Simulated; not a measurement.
## Hyperfine shifts in LiMnPO4 from spin-polarised DFT

Wanted: contact shifts and dipolar anisotropies of 7Li, 31P and 17O in paramagnetic LiMnPO4 at 298 K.

Program: an electronic-structure code. Level of theory: DFT, r2SCAN, plane-wave PAW, default files (PAW set soft_2), collinear spin, scalar-relativistic. Results are calculated unless marked as measured.

## 1. The starting structure

The structure is orthorhombic, space group Cccm (No. 66). The conventional cell has a = 7.829 Å, b = 15.511 Å, c = 6.022 Å, α = 90.00°, β = 90.00°, γ = 90.00°. Nearest to Mn lie 4 O at 1.99 to 2.13 Å. P has 4 O at 1.52 to 1.57 Å nearest. Nearest to O lie 1 P at 1.57 Å and 2 Li at 2.06 Å and 1 Mn at 2.13 Å. O has 1 P at 1.55 Å and 1 Li at 2.01 Å and 1 Mn at 2.11 Å nearest. Nearest to O lie 1 P at 1.52 Å and 1 Mn at 1.99 Å. Nearest to Li lie 4 O at 2.01 to 2.06 Å. Farther neighbours and most contacts between anions are not listed.

The cell is a computed entry of the Materials Project; it need not be the form that is stable at ambient conditions. The atoms were relaxed beforehand at this level of theory at fixed cell, with all moments parallel.

## 2. The ferromagnetic state

With all Mn moments parallel, the spin density at each nucleus is that of the fully magnetised paramagnet.

Input file input.yaml:

```yaml
crystal:
  lattice:
    - [7.8285120121, 0.0, 0.0]
    - [0.0, 6.0219280013, 0.0]
    - [-3.9135517741, 0.0, 7.755506974]
  atoms:
    - { symbol: Mn, position: [0.8993693781, 0.4835588823, 0.1938223107], spin: 5.0 }
    - { symbol: Mn, position: [0.1006306219, 0.4835588823, 0.8061776893], spin: 5.0 }
    - { symbol: Mn, position: [0.7055454097, 0.9835593986, 0.8061936186], spin: 5.0 }
    - { symbol: Mn, position: [0.2944545903, 0.9835593986, 0.1938063814], spin: 5.0 }
    - { symbol: P, position: [0.9218821661, 0.9833250354, 0.2553104098] }
    - { symbol: P, position: [0.3334229186, 0.4833269898, 0.255296963] }
    - { symbol: P, position: [0.6665770814, 0.4833269898, 0.744703037] }
    - { symbol: P, position: [0.0781178339, 0.9833250354, 0.7446895902] }
    - { symbol: O, position: [0.7981312373, 0.4834785602, 0.6510989408] }
    - { symbol: O, position: [0.8529750433, 0.9834785072, 0.6511033177] }
    - { symbol: O, position: [0.1470249567, 0.9834785072, 0.3488966823] }
    - { symbol: O, position: [0.2018687627, 0.4834785602, 0.3489010592] }
    - { symbol: O, position: [0.8518291523, 0.7701057483, 0.3090318489] }
    - { symbol: O, position: [0.4571877531, 0.2701079031, 0.3090140052] }
    - { symbol: O, position: [0.5428122469, 0.2701079031, 0.6909859948] }
    - { symbol: O, position: [0.1481708477, 0.7701057483, 0.6909681511] }
    - { symbol: O, position: [0.8517031258, 0.1967161963, 0.3086870374] }
    - { symbol: O, position: [0.4569703531, 0.6967168271, 0.3086702803] }
    - { symbol: O, position: [0.5430296469, 0.6967168271, 0.6913297197] }
    - { symbol: O, position: [0.1482968742, 0.1967161963, 0.6913129626] }
    - { symbol: O, position: [0.8551224463, 0.9828442867, 0.0614643299] }
    - { symbol: O, position: [0.7936502037, 0.482851412, 0.9385447987] }
    - { symbol: O, position: [0.2063497963, 0.482851412, 0.0614552013] }
    - { symbol: O, position: [0.1448775537, 0.9828442867, 0.9385356701] }
    - { symbol: Li, position: [0.7361178865, 0.2334883936, 0.4721432948] }
    - { symbol: Li, position: [0.735991747, 0.7334658594, 0.4721455276] }
    - { symbol: Li, position: [0.264008253, 0.7334658594, 0.5278544724] }
    - { symbol: Li, position: [0.2638821135, 0.2334883936, 0.5278567052] }
magnetization:
  spin_polarized: true
kpoints:
  mp_grid: { grid: [3, 4, 3] }
scf:
  lower_state_search: "off"
  occupations: { method: fermi_dirac, width: 0.02 }
hamiltonian:
  xc: r2scan
output:
  efg:
    contact_densities: true
    quadrupole_moments_barn: { Mn: 0.33, O: -0.02558, Li: -0.0401 }
  forces: false
  write_density: true
  write_potential: true
  elf: true
  volumetric_format: npy
```

Command:

```bash
$ dft run input.yaml --threads 4 --pin off --max-ram 16384MiB --backend cpu --events-out ev --progress --plain --runs-dir out
```

Numbers of over 12 decimals in the logs are rounded to 6 here.

Log:

```text
[a pick of lines, long numbers rounded; other set-up, energy and force rows are left out]
Functional definition: r2SCAN
Crystal: 28 atoms, lattice volume = 365.616 Å³
Basis set: ecut = 500 eV, 9271 PW (Γ), exchange–correlation on 240×180×256 points (64 copies of the dense FFT grid, shifted against one another)
Symmetry: 2 space group operations
Magnetic group: BNS 3.1 (UNI 8), of the structure as read, at distance tolerance 7.2e-5 Å
k-points: 15 of 36 (time reversal used)
Functional: x = r2scan, c = r2scan; τ floored in thin density (d = 2e-4 eV/Å³)
SCF iter   1: F=-28177.442973 eV  HF=-28628.118763 eV  |F-HF|=4.51e2  |Δ(HF+E_count)|=         —  Δρ=2.57e-1 (↑8.58e-2 ↓2.57e-1)  dr2=4.93e2  dr2_τ=1.53e0  dr2_m=2.75e1  M=11.914 μB ∫|m|=11.935 μB  β_m=0.30  ethr=3.10e-3  ⟨swp⟩=6.7  Hψ=17560  notcnv=0  defer=182
preconditioner: auto → Kerker (q_TF=auto, 2.442 Å⁻¹)  [metal: Δε(μ)=0.003 eV  Ē_g=14.744 eV  σ=0.020 eV  W_gap=0.04  n_scr=92 (ndim 8)  ℏωp=23.6 eV  f_vac=0.076  D(μ)=33.24/eV (n_scr^D=408)]
SCF iter   2: F=-28580.779712 eV  HF=-28598.332072 eV  |F-HF|=1.76e1  |Δ(HF+E_count)|=    2.98e1  Δρ=4.91e-2 (↑4.61e-2 ↓4.91e-2)  dr2=2.84e1  dr2_τ=1.43e0  dr2_m=2.16e-1  M=20.000 μB ∫|m|=20.006 μB  β_m=0.30  ethr=3.10e-3  ⟨swp⟩=4.5  Hψ=9150  notcnv=0  defer=735  κ⁻¹=1.0e0(r=1)
preconditioner: auto → Resta (q_TF=auto, 2.442 Å⁻¹)  ε∞=3.2  [insulator: Δε(μ)=3.427 eV  Ē_g=15.773 eV  σ=0.020 eV  W_gap=1.00  n_scr=92 (ndim 8)  ℏωp=23.6 eV  f_vac=0.075  D(μ)=0.00/eV (n_scr^D=0)  ε∞_Penn≈3.2]
SCF iter   3: F=-28591.547605 eV  HF=-28594.361558 eV  |F-HF|=2.81e0  |Δ(HF+E_count)|=    3.97e0  Δρ=2.70e-2 (↑2.48e-2 ↓2.70e-2)  dr2=8.48e0  dr2_τ=1.34e-1  dr2_m=1.38e-1  M=20.000 μB ∫|m|=20.006 μB  β_m=1.20  ethr=3.10e-3  ⟨swp⟩=3.0  Hψ=7441  notcnv=0  defer=747
SCF iter   4: F=-28594.050903 eV  HF=-28594.152100 eV  |F-HF|=1.01e-1  |Δ(HF+E_count)|=   2.09e-1  Δρ=1.60e-2 (↑1.60e-2 ↓1.59e-2)  dr2=3.19e0  dr2_τ=4.79e-2  dr2_m=4.49e-3  M=20.000 μB ∫|m|=20.045 μB  β_m=1.20  ethr=3.10e-3  ⟨swp⟩=3.6  Hψ=7817  notcnv=0  defer=747  κ⁻¹=1.0e0(r=1)
SCF iter   5: F=-28594.866338 eV  HF=-28594.663887 eV  |F-HF|=2.02e-1  |Δ(HF+E_count)|=   5.12e-1  Δρ=8.87e-3 (↑8.87e-3 ↓8.71e-3)  dr2=7.17e-1  dr2_τ=1.21e-2  dr2_m=1.28e-2  M=20.000 μB ∫|m|=20.054 μB  β_m=1.20  ethr=1.69e-3  ⟨swp⟩=3.4  Hψ=6868  notcnv=0  defer=747  κ⁻¹=7.3e-2(r=2)
SCF iter   6: F=-28594.980493 eV  HF=-28594.901809 eV  |F-HF|=7.87e-2  |Δ(HF+E_count)|=   2.38e-1  Δρ=5.29e-3 (↑5.29e-3 ↓4.23e-3)  dr2=1.89e-1  dr2_τ=3.29e-3  dr2_m=1.24e-2  M=20.000 μB ∫|m|=20.048 μB  β_m=1.20  ethr=3.82e-4  ⟨swp⟩=3.3  Hψ=5755  notcnv=0  defer=747  κ⁻¹=5.6e-2(r=3)
SCF iter   7: F=-28594.988247 eV  HF=-28594.986731 eV  |F-HF|=1.52e-3  |Δ(HF+E_count)|=   8.49e-2  Δρ=1.96e-3 (↑1.96e-3 ↓1.86e-3)  dr2=5.71e-2  dr2_τ=7.61e-4  dr2_m=8.51e-5  M=20.000 μB ∫|m|=20.041 μB  β_m=1.20  ethr=1.00e-4  ⟨swp⟩=3.5  Hψ=7306  notcnv=0  defer=742  κ⁻¹=4.1e-3(r=4)
SCF iter   8: F=-28594.996632 eV  HF=-28594.991887 eV  |F-HF|=4.75e-3  |Δ(HF+E_count)|=   5.16e-3  Δρ=8.59e-4 (↑7.40e-4 ↓8.59e-4)  dr2=1.24e-2  dr2_τ=1.50e-4  dr2_m=2.38e-4  M=20.000 μB ∫|m|=20.039 μB  β_m=1.20  ethr=3.04e-5  ⟨swp⟩=3.3  Hψ=4493  notcnv=0  defer=742  κ⁻¹=2.0e-3(r=5)
SCF iter   9: F=-28594.998348 eV  HF=-28594.994119 eV  |F-HF|=4.23e-3  |Δ(HF+E_count)|=   2.23e-3  Δρ=5.31e-4 (↑4.98e-4 ↓5.31e-4)  dr2=2.84e-3  dr2_τ=5.95e-5  dr2_m=1.61e-5  M=20.000 μB ∫|m|=20.040 μB  β_m=1.20  ethr=6.60e-6  ⟨swp⟩=2.7  Hψ=5864  notcnv=0  defer=742  κ⁻¹=1.6e-4(r=6)
SCF iter  10: F=-28594.998851 eV  HF=-28594.997341 eV  |F-HF|=1.51e-3  |Δ(HF+E_count)|=   3.22e-3  Δρ=2.75e-4 (↑2.75e-4 ↓2.52e-4)  dr2=8.69e-4  dr2_τ=1.59e-5  dr2_m=6.99e-6  M=20.000 μB ∫|m|=20.040 μB  β_m=1.20  ethr=1.51e-6  ⟨swp⟩=2.6  Hψ=6486  notcnv=0  defer=742  κ⁻¹=7.3e-5(r=7)
SCF iter  11: F=-28594.998956 eV  HF=-28594.998915 eV  |F-HF|=4.11e-5  |Δ(HF+E_count)|=   1.57e-3  Δρ=1.22e-4 (↑1.22e-4 ↓8.70e-5)  dr2=1.38e-4  dr2_τ=2.46e-6  dr2_m=7.68e-6  M=20.000 μB ∫|m|=20.040 μB  β_m=1.20  ethr=4.62e-7  ⟨swp⟩=2.9  Hψ=6773  notcnv=0  defer=742  κ⁻¹=9.7e-6(r=8)
SCF iter  12: F=-28594.999003 eV  HF=-28594.998939 eV  |F-HF|=6.38e-5  |Δ(HF+E_count)|=   2.36e-5  Δρ=5.91e-5 (↑5.91e-5 ↓5.86e-5)  dr2=4.40e-5  dr2_τ=8.61e-7  dr2_m=9.06e-8  M=20.000 μB ∫|m|=20.039 μB  β_m=1.20  ethr=7.33e-8  ⟨swp⟩=2.5  Hψ=6148  notcnv=0  defer=742  κ⁻¹=4.5e-6(r=8)
SCF iter  13: F=-28594.999060 eV  HF=-28594.999038 eV  |F-HF|=2.15e-5  |Δ(HF+E_count)|=   9.95e-5  Δρ=2.84e-5 (↑2.84e-5 ↓2.66e-5)  dr2=1.08e-5  dr2_τ=1.77e-7  dr2_m=1.33e-7  M=20.000 μB ∫|m|=20.040 μB  β_m=1.20  ethr=2.34e-8  ⟨swp⟩=2.0  Hψ=6805  notcnv=0  defer=742  κ⁻¹=1.2e-5(r=8)
SCF iter  14: F=-28594.999063 eV  HF=-28594.999063 eV  |F-HF|=4.70e-7  |Δ(HF+E_count)|=   2.45e-5  Δρ=1.99e-5 (↑1.99e-5 ↓1.18e-5)  dr2=3.21e-6  dr2_τ=3.90e-8  dr2_m=1.59e-7  M=20.000 μB ∫|m|=20.040 μB  β_m=1.20  ethr=5.74e-9  ⟨swp⟩=2.3  Hψ=6177  notcnv=0  defer=742  κ⁻¹=1.0e-5(r=8)
SCF iter  15: F=-28594.999064 eV  HF=-28594.999064 eV  |F-HF|=1.71e-8  |Δ(HF+E_count)|=   9.26e-7  Δρ=1.32e-5 (↑1.32e-5 ↓8.03e-6)  dr2=1.48e-6  dr2_τ=1.29e-8  dr2_m=5.32e-8  M=20.000 μB ∫|m|=20.040 μB  β_m=1.20  ethr=1.71e-9  ⟨swp⟩=2.2  Hψ=4748  notcnv=0  defer=742  κ⁻¹=6.1e-6(r=8)
[...]
atom  10  O  V_zz =    +8.945641   η = 0.3840   by run symmetry: allowed   C_q = -5.5331 MHz
            electrostatic potential = -619.417783 V   contact ρ = 2150.640304 e/Å³   contact ρ_s (e/Å³): all electrons +0.479695, valence +0.537116
  atom  11  O  V_zz =    +8.945641   η = 0.3840   by run symmetry: allowed   C_q = -5.5331 MHz
            electrostatic potential = -619.417783 V   contact ρ = 2150.640304 e/Å³   contact ρ_s (e/Å³): all electrons +0.479695, valence +0.537116
  atom  12  O  V_zz =    +8.944591   η = 0.3842   by run symmetry: allowed   C_q = -5.5324 MHz
            electrostatic potential = -619.417603 V   contact ρ = 2150.640183 e/Å³   contact ρ_s (e/Å³): all electrons +0.479614, valence +0.537011
  atom  13  O  V_zz =    +8.970581   η = 0.5546   by run symmetry: allowed   C_q = -5.5485 MHz
            electrostatic potential = -619.519214 V   contact ρ = 2150.870830 e/Å³   contact ρ_s (e/Å³): all electrons +0.435440, valence +0.497510
  atom  14  O  V_zz =    +8.970023   η = 0.5546   by run symmetry: allowed   C_q = -5.5482 MHz
            electrostatic potential = -619.518825 V   contact ρ = 2150.870996 e/Å³   contact ρ_s (e/Å³): all electrons +0.435421, valence +0.497481
  atom  15  O  V_zz =    +8.970023   η = 0.5546   by run symmetry: allowed   C_q = -5.5482 MHz
            electrostatic potential = -619.518825 V   contact ρ = 2150.870996 e/Å³   contact ρ_s (e/Å³): all electrons +0.435421, valence +0.497481
  atom  16  O  V_zz =    +8.970581   η = 0.5546   by run symmetry: allowed   C_q = -5.5485 MHz
            electrostatic potential = -619.519214 V   contact ρ = 2150.870830 e/Å³   contact ρ_s (e/Å³): all electrons +0.435440, valence +0.497510
  atom  17  O  V_zz =    +8.972296   η = 0.5533   by run symmetry: allowed   C_q = -5.5496 MHz
            electrostatic potential = -619.517729 V   contact ρ = 2150.870414 e/Å³   contact ρ_s (e/Å³): all electrons +0.436624, valence +0.498710
  atom  18  O  V_zz =    +8.971758   η = 0.5532   by run symmetry: allowed   C_q = -5.5492 MHz
            electrostatic potential = -619.517383 V   contact ρ = 2150.870601 e/Å³   contact ρ_s (e/Å³): all electrons +0.436614, valence +0.498691
  atom  19  O  V_zz =    +8.971758   η = 0.5532   by run symmetry: allowed   C_q = -5.5492 MHz
            electrostatic potential = -619.517383 V   contact ρ = 2150.870601 e/Å³   contact ρ_s (e/Å³): all electrons +0.436614, valence +0.498691
  atom  20  O  V_zz =    +8.972296   η = 0.5533   by run symmetry: allowed   C_q = -5.5496 MHz
            electrostatic potential = -619.517729 V   contact ρ = 2150.870414 e/Å³   contact ρ_s (e/Å³): all electrons +0.436624, valence +0.498710
  atom  21  O  V_zz =    +9.926749   η = 0.0058   by run symmetry: allowed   C_q = -6.1399 MHz
            electrostatic potential = -619.807430 V   contact ρ = 2150.347540 e/Å³   contact ρ_s (e/Å³): all electrons +0.448924, valence +0.523341
  atom  22  O  V_zz =    +9.926566   η = 0.0058   by run symmetry: allowed   C_q = -6.1398 MHz
            electrostatic potential = -619.807073 V   contact ρ = 2150.347477 e/Å³   contact ρ_s (e/Å³): all electrons +0.448979, valence +0.523390
  atom  23  O  V_zz =    +9.926566   η = 0.0058   by run symmetry: allowed   C_q = -6.1398 MHz
            electrostatic potential = -619.807073 V   contact ρ = 2150.347477 e/Å³   contact ρ_s (e/Å³): all electrons +0.448979, valence +0.523390
  atom  24  O  V_zz =    +9.926749   η = 0.0058   by run symmetry: allowed   C_q = -6.1399 MHz
            electrostatic potential = -619.807430 V   contact ρ = 2150.347540 e/Å³   contact ρ_s (e/Å³): all electrons +0.448924, valence +0.523341
  atom  25  Li V_zz =    +0.195056   η = 0.1790   by run symmetry: allowed   C_q = -0.1891 MHz
            electrostatic potential = -168.183016 V   contact ρ = 94.027117 e/Å³   contact ρ_s (e/Å³): all electrons +0.002960, valence +0.002540
  atom  26  Li V_zz =    +0.195049   η = 0.1790   by run symmetry: allowed   C_q = -0.1891 MHz
            electrostatic potential = -168.183048 V   contact ρ = 94.027122 e/Å³   contact ρ_s (e/Å³): all electrons +0.002960, valence +0.002540
  atom  27  Li V_zz =    +0.195049   η = 0.1790   by run symmetry: allowed   C_q = -0.1891 MHz
            electrostatic potential = -168.183048 V   contact ρ = 94.027122 e/Å³   contact ρ_s (e/Å³): all electrons +0.002960, valence +0.002540
  atom  28  Li V_zz =    +0.195056   η = 0.1790   by run symmetry: allowed   C_q = -0.1891 MHz
            electrostatic potential = -168.183016 V   contact ρ = 94.027117 e/Å³   contact ρ_s (e/Å³): all electrons +0.002960, valence +0.002540
--- Band table (eV; the first three rows and the last of 30) ---
  k-point 0 ↑: bands = ["-79.3955", "-79.3955", "-79.3954", "-79.3954", "-46.9447", "-46.9445", "-46.9445", "-46.9444", "-46.8932", "-46.8930", "-46.8930", "-46.8929", "-46.8449", "-46.8448", "-46.8446", "-46.8446", "-40.8900", "-40.8896", "-40.8816", "-40.8813", "-18.0501", "-17.9052", "-17.8973", "-17.8351", "-15.5762", "-15.5330", "-15.5214", "-15.5075", "-15.5006", "-15.4622", "-15.4530", "-15.4522", "-15.4479",  [...]
  k-point 1 ↑: bands = ["-79.3955", "-79.3955", "-79.3954", "-79.3954", "-46.9447", "-46.9445", "-46.9445", "-46.9444", "-46.8932", "-46.8931", "-46.8930", "-46.8929", "-46.8449", "-46.8448", "-46.8446", "-46.8446", "-40.8900", "-40.8896", "-40.8816", "-40.8813", "-18.0157", "-17.9431", "-17.9122", "-17.8196", "-15.5749", "-15.5341", "-15.5291", "-15.5018", "-15.4880", "-15.4663", "-15.4519", "-15.4314", "-15.4296",  [...]
  k-point 2 ↑: bands = ["-79.3955", "-79.3955", "-79.3954", "-79.3954", "-46.9447", "-46.9446", "-46.9445", "-46.9444", "-46.8931", "-46.8930", "-46.8930", "-46.8929", "-46.8448", "-46.8447", "-46.8447", "-46.8446", "-40.8888", "-40.8884", "-40.8828", "-40.8825", "-18.0210", "-17.9121", "-17.8870", "-17.8369", "-15.6003", "-15.5625", "-15.5393", "-15.5233", "-15.4830", "-15.4736", "-15.4454", "-15.4436", "-15.4336",  [...]
  k-point 14 ↓: bands = ["-72.9554", "-72.9554", "-72.9553", "-72.9553", "-40.8845", "-40.8845", "-40.8843", "-40.8843", "-40.5569", "-40.5569", "-40.5567", "-40.5567", "-40.4853", "-40.4853", "-40.4852", "-40.4852", "-40.4214", "-40.4213", "-40.4213", "-40.4212", "-17.8748", "-17.8573", "-17.7876", "-17.7692", "-15.5395", "-15.5335", "-15.4724", "-15.4656", "-15.3659", "-15.3656", "-15.3274", "-15.3217", "-15.3080", [...]
[key lines of the parts left out:]
SCF converged after 17 iterations
Magnetization: 20.0000 μB (104.0000 up, 84.0000 down)
Free energy (F): -28594.999064 eV
Fermi energy:    6.079008 eV
```

Elapsed: 3.2 min, on 4 threads of Arm Neoverse V1, shared host; peak memory 2.8 GiB; 13 min of CPU time.

The cell holds 20.00 μB on 4 Mn, so S = 2.50. The contact field is B = (2μ₀/3) μB ρ_s, 7.769 T for 1 e/Å³, and A_iso = γB/(2πS) sums over all ions. The valence part leaves out the polarisation of the shells that the files keep in the core (H has none; for Li and Na most or all inner electrons count as valence):

```csv
site,atom,atoms in cell,links to Mn,field (T),valence part (T),A_iso (MHz)
Li,25,4,4 Mn through links of 107° (2) and 118° (2),0.0230,0.0197,0.152
P,5,4,4 Mn through links of 112 to 118° (3) and 166° (1),3.72,3.56,25.7
O(1),9,4,bonded to 1 Mn at 2.13 Å,3.73,4.17,-8.61
O(2),13,8,bonded to 1 Mn at 2.11 Å,3.38,3.87,-7.81
O(3),21,4,bonded to 1 Mn at 1.99 Å,3.49,4.07,-8.06
```

Spin density in the ac plane at fractional y = 0.483, with atoms of Mn and P and O within 0.2 Å of it.

Ten even steps from '_' (0.0 e/Å³) to '@' (7.9 e/Å³), each cell a mean:
```
____________________________________________
____________________________________________
____....____________________________________
__::**++..__________________________________
..++@@++____________________________________
..====..____________________________________
____________________________________________
____________________________________________
____________________________________________
____________________________________________
____________________________________________
____________________________________________
____________________________________________
____________________________________________
____________________________________________
____________________________________________
____________________________________________
______________________________________..::..
____________________________________..++%%--
____________________________________::%%##..
____________________________________::--::__
____________________________________________
____________________________________________
____________________________________________
```
Columns run along a (7.8 Å), rows up along c (8.7 Å). Atoms in or near the plane, at fractional coordinates: Mn at (0.90, 0.19), Mn at (0.10, 0.81), P at (0.33, 0.26), P at (0.67, 0.74), O at (0.80, 0.65), O at (0.20, 0.35), O at (0.79, 0.94), O at (0.21, 0.06).

[end of part 1 of 2]

[Logs are printed without paths, hosts, clocks, repeated set-up lines and the standing remarks that a program may print on its own settings, such as how far it seeks lower states.]

[Hosts, paths, dates, database ids (printed as entryN), source tags and the programs' standing remarks are cut or masked in the printed files.]
